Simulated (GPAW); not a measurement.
Two runs on Diamond (Fd-3m, 2 atoms a cell).

```xyz
2
Lattice="0.0000 1.7834 1.7834 1.7834 0.0000 1.7834 1.7834 1.7834 0.0000" Properties=species:S:1:pos:R:3 pbc="T T T"
C     0.0000    0.0000    0.0000
C     0.8917    0.8917    0.8917
```

The cell and positions come from the Crystallography Open Database and are kept as given unless a step says otherwise.

The first (GPAW, G0W0 on LDA, PAW, 8×8×8 mesh, 59 bands, screening to 175 eV, Godby-Needs plasmon pole) moved the gap on the mesh from 4.10 eV to 5.38 eV.

Question: What gap does the second give (GPAW, G0W0 with rALDA vertex on LDA, PAW, 8×8×8 mesh, 27 bands, screening to 105 eV, Godby-Needs plasmon pole)?

5.28 eV, that is −0.09 eV from the first. 

These stock PAW sets were not made for GW.

In the G0W0 with rALDA vertex run levels were corrected at 2 k points alone, so a gap called «on the mesh» is the least over those, and an edge elsewhere would be missed.

Wall times in the study that this comes from, which may hold more runs than are used here (GPAW, LDA, C, 2 atoms, k-mesh 8×8×8, cutoff 600 eV), all on 4 MPI ranks of Arm Neoverse N1, shared host:

| run | bands | screening cutoff | frequencies | wall time |
| --- | --- | --- | --- | --- |
| states at fixed density | 69 | – | – | 5.8 s |
| GW | 59 | 175 eV | plasmon pole | 2.2 min |
| GW | 27 | 105 eV | plasmon pole | 42 s |

Each time is that of one step. Some steps read the files of earlier runs, which need not all be listed here.

[Paths, hosts, dates, memory and timing lines, banners, echoed tables and standing remarks are left out of the program output.]

[Logs are printed without paths, hosts, clocks, repeated set-up lines and the standing remarks that a program may print on its own settings, such as how far it seeks lower states.]

[Runs of the session that timed out or met a known fault of the program may be left out.]

[Hosts, paths, dates, database ids (printed as entryN), source tags and the programs' standing remarks are cut or masked in the printed files.]
